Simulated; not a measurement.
**SrO (Fm-3m):Se_O, thermodynamic levels from a 54-atom cell**

Charge states of Se_O in SrO (Fm-3m), set against the band edges. Model: a cell of 54 host atoms with 1 O taken out and 1 Se put in.

Method: place-levels on r2SCAN runs: charge-transition levels and formation energies with image-charge correction and potential alignment at the atomic sites; PAW set soft_1.

### 1. The structure

The cell holds 54 atoms: 27 Sr, 26 O and 1 Se. Cell: a = 10.947 Å, b = 10.947 Å, c = 10.947 Å, α = 60.0°, β = 60.0°, γ = 60.0°. It derives from SrO (space group Fm-3m). Nearest the centre at fractional (0.667, 0.667, 0.333): Se52 at 0.00 Å, Sr27 at 2.58 Å, Sr33 at 2.58 Å, Sr31 at 2.58 Å, Sr43 at 2.58 Å, Sr45 at 2.58 Å, Sr49 at 2.58 Å, O46 at 3.65 Å.

Structure file:

```xyz
54
Lattice="0.0000 7.7404 7.7404 7.7404 0.0000 7.7404 7.7404 7.7404 0.0000" Properties=species:S:1:pos:R:3 pbc="T T T"
Sr    2.5801    2.5801    2.5801
O     0.0000    0.0000    0.0000
Sr    5.1603    5.1603    2.5801
O     2.5801    2.5801    0.0000
Sr    7.7404    7.7404    2.5801
O     5.1603    5.1603    0.0000
Sr    5.1603    2.5801    5.1603
O     2.5801    0.0000    2.5801
Sr    7.7404    5.1603    5.1603
O     5.1603    2.5801    2.5801
Sr   10.3205    7.7404    5.1603
O     7.7404    5.1603    2.5801
Sr    7.7404    2.5801    7.7404
O     5.1603    0.0000    5.1603
Sr   10.3205    5.1603    7.7404
O     7.7404    2.5801    5.1603
Sr   12.9007    7.7404    7.7404
O    10.3205    5.1603    5.1603
Sr    2.5801    5.1603    5.1603
O     0.0000    2.5801    2.5801
Sr    5.1603    7.7404    5.1603
O     2.5801    5.1603    2.5801
Sr    7.7404   10.3205    5.1603
O     5.1603    7.7404    2.5801
Sr    5.1603    5.1603    7.7404
O     2.5801    2.5801    5.1603
Sr    7.7404    7.7404    7.7404
O     5.1603    5.1603    5.1603
Sr   10.3205   10.3205    7.7404
O     7.7404    7.7404    5.1603
Sr    7.7404    5.1603   10.3205
O     5.1603    2.5801    7.7404
Sr   10.3205    7.7404   10.3205
O     7.7404    5.1603    7.7404
Sr   12.9007   10.3205   10.3205
O    10.3205    7.7404    7.7404
Sr    2.5801    7.7404    7.7404
O     0.0000    5.1603    5.1603
Sr    5.1603   10.3205    7.7404
O     2.5801    7.7404    5.1603
Sr    7.7404   12.9007    7.7404
O     5.1603   10.3205    5.1603
Sr    5.1603    7.7404   10.3205
O     2.5801    5.1603    7.7404
Sr    7.7404   10.3205   10.3205
O     5.1603    7.7404    7.7404
Sr   10.3205   12.9007   10.3205
O     7.7404   10.3205    7.7404
Sr    7.7404    7.7404   12.9007
O     5.1603    5.1603   10.3205
Sr   10.3205   10.3205   12.9007
Se    7.7404    7.7404   10.3205
Sr   12.9007   12.9007   12.9007
O    10.3205   10.3205   10.3205
```

The host's dielectric constants go in as inputs: 3.86 for the electrons alone, 21.43 with the ions, computed on the host (DFPT, PBEsol, on the r2SCAN cell), and a cell off the functional's own equilibrium shifts the ionic part.

The cell's shortest repeat is 10.9 Å.

### 2. The runs of each charge state

A transition level is the Fermi level at which two charge states cost the same, so each charge needs its own total energy, at its own relaxed structure.

Random displacements of about 0.05 Å break the site symmetry at the start, so that the relaxation can reach a distorted minimum if there is one. Forces are taken at one point at (¼, ¼, ¼). The cell holds 1 electron more than the neutral one, with a uniform background that keeps it neutral on the whole. The electron count is odd, so at least one spin is unpaired; this run locks the moment at 1 μB.

The sampling was tested on the host first: at the k-points planned (1x1x1 shifted 0.25 0.25 0.25) its energy lies 0.003 eV an atom from the dense-mesh value, under the bound of 0.02 eV set for this test; that bounds the host's error, not the defect's.

One state's input; the others differ in charge, spin, start and seed, and in occupations where the table says so.

Contents of qm1_M1.relax/input.yaml:

```yaml
crystal:
  lattice:
    - [0.0, 2.58013597, 2.58013597]
    - [2.58013597, 0.0, 2.58013597]
    - [2.58013597, 2.58013597, 0.0]
  atoms:
    - { symbol: Sr, position: [0.5, 0.5, 0.5] }
    - { symbol: O, position: [0.0, 0.0, 0.0] }
  supercell: [3, 3, 3]
  defects: [{ substitution: { at: 51, symbol: Se } }]
total_charge: -1
basis:
  ecutwfc: 500
  xc_grid: 2
hamiltonian:
  xc: r2scan
  pseudopotentials: { kind: paw, paw: { folder: soft_1 } }
kpoints:
  mp_grid: { grid: [1, 1, 1], shift: [0.25, 0.25, 0.25] }
magnetization:
  spin_polarized: true
  initial_magnetization: 1
  spin_locking: { lock_magnetization: hard }
scf:
  occupations: { method: fixed }
  max_iter: 100
output:
  forces: true
  charged_corrections: { epsilon: 3.86, static_epsilon: 21.43 }
relax:
  f_tol: 0.02
  max_steps: 80
  random_displacement: { amplitude: 0.05, seed: 5374 }
checkpoint:
  write: "../qm1_M1.relax.run"
  compress: false
  write_wavefunctions: true
  write_every: 100000
```

Command:

```sh
dft run input.yaml --threads 4 --pin off --max-ram 15073MiB --backend cpu --events-out ev --progress --plain --runs-dir out
```

The relaxed structure is kept and the sampling changed to a 2×2×2 shifted mesh.

The run of this state that the levels use, under r2SCAN:

Contents of qm1_M1.point/input.yaml:

```yaml
crystal:
  checkpoint: "../qm1_M1.relax.run"
  host: checkpoint
total_charge: -1
basis:
  ecutwfc: 500
  xc_grid: 2
hamiltonian:
  xc: r2scan
  pseudopotentials: { kind: paw, paw: { folder: soft_1 } }
kpoints:
  mp_grid: { grid: [2, 2, 2], shift: [0.5, 0.5, 0.5] }
magnetization:
  spin_polarized: true
  initial_magnetization: 1
  spin_locking: { lock_magnetization: hard }
scf:
  occupations: { method: fermi_dirac, width: 0.01 }
  max_iter: 100
output:
  forces: true
  eigenvalues: true
  charged_corrections:
    epsilon: 3.86
    static_epsilon: 21.43
    defect_position: [0.666667, 0.666667, 0.333333]
  eigenstates: { localisation: true }
  populations: true
  efg: {}
  band_densities: [{ bands: [v1, v1] }, { bands: [c1, c1] }]
  write_density: true
  write_potential: true
  volumetric_format: npy
checkpoint:
  read: "../qm1_M1.relax.run"
  write: "../qm1_M1.point.run"
  compress: false
  write_wavefunctions: false
  write_every: 100000
```

Relaxations under r2SCAN at one point at (¼, ¼, ¼); times on 4 threads of Arm Neoverse V2, shared host:

| charge | moment (μB) | occupations | outcome | steps | largest displacement against the far atoms (Å) | time |
| --- | --- | --- | --- | --- | --- | --- |
| −1 | 1 | fixed | converged | 8 | 0.22 | 6.1 min |
| 0 | 0 | fixed | converged | 5 | 0.21 | 96 s |
| +1 | 1 | fixed | converged | 12 | 0.24 | 14 min |

Single points under r2SCAN at a 2×2×2 shifted mesh; times on 4 threads of Arm Neoverse V2, shared host:

| charge | moment (μB) | occupations | outcome | time |
| --- | --- | --- | --- | --- |
| −1 | 1 | fermi-dirac | converged | 4.9 min |
| 0 | 0 | fermi-dirac | converged | 1.8 min |
| +1 | 1 | fermi-dirac | converged | 6.2 min |

Distances (Å) from Se52 to the nearest atoms after relaxation with r2SCAN:

| charge | moment (μB) | 1. | 2. | 3. | 4. | 5. | 6. |
| --- | --- | --- | --- | --- | --- | --- | --- |
| −1 | 1 | Sr 2.80 | Sr 2.80 | Sr 2.80 | Sr 2.80 | Sr 2.80 | Sr 2.80 |
| 0 | 0 | Sr 2.79 | Sr 2.79 | Sr 2.79 | Sr 2.79 | Sr 2.79 | Sr 2.79 |
| +1 | 1 | Sr 2.81 | Sr 2.81 | Sr 2.81 | Sr 2.81 | Sr 2.82 | Sr 2.82 |

### 3. place-levels, r2SCAN

A charged cell interacts with its images and the background, and its potential has another zero than the host's. place-levels removes the first by a point-charge model, screened by the static dielectric constant since the ions have relaxed around the charge, and the second by comparing potentials at atoms far from the defect.

The host is a run of the defect-free crystal in the same cutoffs, grids and k-points, so that basis and sampling errors cancel in part in the differences. Its band edges come from a run of the primitive cell that searches the zone for them. Chemical potentials are energies per atom of O (O2 molecule) and Se (trigonal (grey) selenium), run with the same functional and cutoff.

Contents of levels.point.yaml:

```yaml
host:
  run: host.point.run
  levels_from: { run: edges.point.run }
states: [qm1_M1.point.run, q0.point.run, qp1_M1.point.run]
geometry_from:
  qm1_M1.point.run: qm1_M1.relax.run
  q0.point.run: q0.relax.run
  qp1_M1.point.run: qp1_M1.relax.run
chemical_potentials:
  O:
    energy: -565.989614
    dataset: <sha256 of the dataset>
  Se:
    energy: -5478.140172
    dataset: "<sha256 of the dataset>"
epsilon: 3.86
static_epsilon: 21.43
vertical:
  - { from: qm1_M1.point.run, to: qm1_M1.point_neutral.run }
  - { from: qp1_M1.point.run, to: qp1_M1.point_neutral.run }
```

Command:

```sh
dft place-levels levels.point.yaml -- --threads 4 --pin off --max-ram 15073MiB
```

Numbers of over 12 decimals in the logs are rounded to 6 here.

Log:

```text
[... repeated set-up lines and file paths are left out, and long positions are rounded to six places ...]
(+1/0) 0.000 eV above the valence edge (-0.051 eV without the band-filling correction), 3.799 eV under the conduction edge
(0/-1) 3.837 eV above the valence edge (+4.043 eV without the band-filling correction), in the conduction band
formation energy of charge +1: +3.635 eV with the Fermi level at the valence edge
formation energy of charge 0: +3.635 eV with the Fermi level at the valence edge
formation energy of charge -1: +7.472 eV with the Fermi level at the valence edge
vertical -1 to 0: no energy, since no alignment is typed
  the change from vertical[0].from (qm1_M1.point.run) to vertical[0].to (qm1_M1.point_neutral.run): by its potential at epsilon 3.86 it stands at 0.665 0.664 0.337, with an rms radius of about 7.2 Å (4.2 4.2 4.2 Å across the planes of the cell's vectors); [...]
vertical +1 to 0: no energy, since no alignment is typed
  the change from vertical[1].from (qp1_M1.point.run) to vertical[1].to (qp1_M1.point_neutral.run): by its potential at epsilon 3.86 it stands at 0.667 0.667 0.333, with an rms radius of about 4.2 Å (2.2 2.7 2.3 Å across the planes of the cell's vectors); [...]
  edges by r2scan of host.levels_from (edges.point.run), its mesh sampled to repeats of 32.84 Å (the valence edge +0.086 eV and the conduction edge -0.223 eV from those of the host's own run), gap 3.799 eV; the host is sampled to repeats of 21.89 Å
  the defect's cells are sampled to repeats of 21.89 Å, like sampling
  charge +1: -116346.9277 eV with its correction of +0.337 eV, at epsilon 21.43, aligned at sites: +0.2372 eV, mean over 21 atomic sites at or beyond 5.47 Å from the defect at [0.6667, 0.6667, 0.3333], with +0.000000 for the charge's moments and without [...]
  states[2] (qp1_M1.point.run): levels filled in part (TS 0.003 eV): its energy is of no whole electron's
  charge 0: +0.000 eV for its dipole among its images, +0.000 omitted
  charge -1: -116327.9039 eV with its correction of -0.158 eV, at epsilon 21.43, aligned at sites: +0.2577 eV, mean over 21 atomic sites at or beyond 5.47 Å from the defect at [0.6667, 0.6667, 0.3333], with +0.000000 for the charge's moments and without [...]
  states[0] (qm1_M1.point.run): levels filled in part (TS 0.002 eV): its energy is of no whole electron's
  of states[2] (qp1_M1.point.run): it parts from the run at its places by a charge that spreads by about 2.7 Å along one vector (1.5 Å or more is wide), by its potential at epsilon 3.86, taken for that of held ions (one typed too small widens it), where the [...]
  of states[1] (q0.point.run): its alignment with the host at atomic sites is doubtful: the cell is too small to show whether the defect's potential has decayed: take a larger one
  of states[0] (qm1_M1.point.run): it parts from the run at its places by a charge that spreads by about 4.2 Å along one vector (1.5 Å or more is wide), by its potential at epsilon 3.86, taken for that of held ions (one typed too small widens it), where the [...]
  vertical[0].from (qm1_M1.point.run): levels filled in part (TS 0.002 eV): its energy is of no whole electron's
  of vertical[0].from (qm1_M1.point.run): its moments are held at its close (magnetization.spin_locking), by a field of 0.080 eV a Bohr magneton, and its energy and levels are of the state that this holds: a run that lets them go can end lower; [...]
  vertical[1].from (qp1_M1.point.run): levels filled in part (TS 0.003 eV): its energy is of no whole electron's
  of vertical[1].from (qp1_M1.point.run): stability_check_not_made; [...]
```

The job ended after 0.32 s (4 threads of Arm Neoverse V2, shared host).

Levels between the charges placed, in eV above the valence top:

|  | gap (eV) | (+1/0) | (0/−1) |
| --- | --- | --- | --- |
| r2SCAN | 3.80 | 0.00 | 3.84 |

Corrections by state:

| charge | moment (μB) | image terms and alignment (eV) | band filling (eV) | ε used | over the lowest of its charge, as the program ranks them, band filling apart (eV) |
| --- | --- | --- | --- | --- | --- |
| +1 | 1.0 | 0.337 | -0.051 | 21.43 | 0.000 |
| 0 | 0.0 | 0.000 | - | - | 0.000 |
| −1 | 1.0 | -0.158 | -0.206 | 21.43 | 0.000 |

The charged structures listed were also run neutral, and place-levels reads from each pair, by the potential or the spins, how wide the charge is by which they differ; that can be the carrier of either run.

| charge | rms radius (Å) | spread where it is widest against the cell (Å) | wide from (Å) | reading |
| --- | --- | --- | --- | --- |
| +1 | 4.2 | 2.74 | 1.55 | wide |
| −1 | 7.2 | 4.18 | 1.55 | wide |

The neutral runs of these pairs need not share the spin of the lowest neutral state, and very wide values only mean spread over the cell.

From the program's caveats on the states, each cut to its opening words:

- charge +1 (1 μB): it parts from the run at its places by a charge that spreads by about 2.7 Å along one vector (1.5 Å or more is wide), by its potential at epsilon 3.86, taken [...]
- charge +1 (1 μB): a band-filling correction moves a carrier to the host's band edge, which changes its energy by -0.051 eV
- charge +1 (1 μB), 0, −1 (1 μB): its alignment with the host at atomic sites is doubtful: the cell is too small to show whether the defect's potential has decayed: take a larger one
- charge +1 (1 μB), −1 (1 μB): flagged: stability check not made
- charge −1 (1 μB): it parts from the run at its places by a charge that spreads by about 4.2 Å along one vector (1.5 Å or more is wide), by its potential at epsilon 3.86, taken [...]
- charge −1 (1 μB): a band-filling correction moves a carrier to the host's band edge, which changes its energy by -0.206 eV
- charge −1 (1 μB): its moments are held at its close (magnetization.spin_locking), by a field of 0.080 eV a Bohr magneton, and its energy and levels are of the state that this [...]

The host's formation energy from the elements is -2.976 eV per atom; it sets how far the chemical potentials can move.

Formation energies (eV), O-rich (Δμ(O) = 0.00 eV, Δμ(Sr) = -5.95 eV, Δμ(Se) = 0.00 eV):

| charge | Fermi level at the valence top | at the conduction bottom |
| --- | --- | --- |
| +1 | 3.64 | 7.43 |
| 0 | 3.64 | 3.64 |
| −1 | 7.47 | 3.67 |

Formation energies (eV), Sr-rich (Δμ(Sr) = 0.00 eV, Δμ(O) = -5.95 eV, Δμ(Se) = 0.00 eV):

| charge | Fermi level at the valence top | at the conduction bottom |
| --- | --- | --- |
| +1 | -2.32 | 1.48 |
| 0 | -2.32 | -2.32 |
| −1 | 1.52 | -2.28 |

### 4. The same at the relaxations' own k-points

The relaxations' own energies give the levels at their sampling, for comparison.

Contents of levels.relax_mesh.yaml:

```yaml
host:
  run: host.relax.run
  levels_from: { run: edges.relax.run }
states: [qm1_M1.relax.run, q0.relax.run, qp1_M1.relax.run]
chemical_potentials:
  O:
    energy: -565.989614
    dataset: <sha256 of the dataset>
  Se:
    energy: -5478.140172
    dataset: "<sha256 of the dataset>"
```

Command:

```sh
dft place-levels levels.relax_mesh.yaml -- --threads 4 --pin off --max-ram 15073MiB
```

Log:

```text
[...]
formation energy of charge +1: +3.664 eV with the Fermi level at the valence edge
formation energy of charge 0: +3.664 eV with the Fermi level at the valence edge
formation energy of charge -1: +7.510 eV with the Fermi level at the valence edge
  edges by r2scan of host.levels_from (edges.relax.run), its mesh sampled to repeats of 32.84 Å (the valence edge +0.075 eV and the conduction edge -0.477 eV from those of the host's own run), gap 3.799 eV; the host is sampled to repeats of 10.95 Å
[... the lines on each state left out ...]
```

The job ended after 0.11 s (4 threads).

Levels between neighbouring charges, in eV above the valence top:

|  | gap (eV) | (+1/0) | (0/−1) |
| --- | --- | --- | --- |
| one point at (¼, ¼, ¼) | 3.80 | 0.00 | 3.85 |
| a 2×2×2 shifted mesh | 3.80 | 0.00 | 3.84 |

Going from one point at (¼, ¼, ¼) to a 2×2×2 shifted mesh moves formation energies against the elements by up to 0.04 eV; band-filling terms, which differ between samplings, are in these energies.

### 5. What came out

```
gap of the host                                                          : 3.80 eV (r2SCAN)
level (plus 1/0)                                                         : 0.00 eV above the valence top (-0.05 eV above the valence top without the band-filling term)
level (0/minus 1)                                                        : 3.84 eV above the valence top, past the conduction bottom (4.04 eV above the valence top without the band-filling term)
lowest of the charges placed, just above the valence top (0.02 eV)       : 0
lowest of the charges placed, just below the conduction bottom (0.02 eV) : 0
lowest formation energy at mid-gap of the charges run, O-rich            : 3.64 eV
lowest formation energy at mid-gap of the charges run, Sr-rich           : -2.32 eV
```

Of the charges placed (−1, 0 and +1), 0 is the lowest from 0.02 eV above the valence top to 0.02 eV below the conduction bottom, a gap of 3.80 eV. States placed: +1 at 1 μB; 0 at 0 μB; −1 at 1 μB. Other spin states or structures, where not listed, weren't placed. The program finds carriers beyond a band edge of the host and adds a band-filling term at charge −1 (-0.21 eV) and +1 (-0.05 eV); steps to such a charge show no bound level, and a defect level inside a band would be read the same way. Se is taken at its element; compounds, which aren't counted here, bound the chemical potentials and would shift these formation energies. The lowest formation energy (Sr-rich) is negative across the gap, so the defect would form by itself: these chemical potentials lie beyond what competing compounds allow, or the host is unstable against it. Going from one point at (¼, ¼, ¼) to a 2×2×2 shifted mesh moves formation energies against the elements by up to 0.04 eV; band-filling terms, which differ between samplings, are in these energies. The program doubts the alignment of potentials for at least one state, a sign that the cell is small. What this leaves open: r2SCAN makes the gap too small and tends to spread out bound carriers; where a gas molecule sets a chemical potential or the host's formation energy, its binding is uncorrected.

[Logs are printed without paths, hosts, clocks, repeated set-up lines and the standing remarks that a program may print on its own settings, such as how far it seeks lower states.]

[Hosts, paths, dates, database ids (printed as entryN), source tags and the programs' standing remarks are cut or masked in the printed files.]

[Where a table of states has a column of steps, it counts the stored structures, which are thinned; the runs took as many ionic steps or more.]

[A defect's name tells the site on which it was built; relaxed atoms can leave that site.]

[For some hosts the program warned that the k-mesh of the response run may be too coarse for force constants and the static dielectric constant; such warnings are not shown here.]
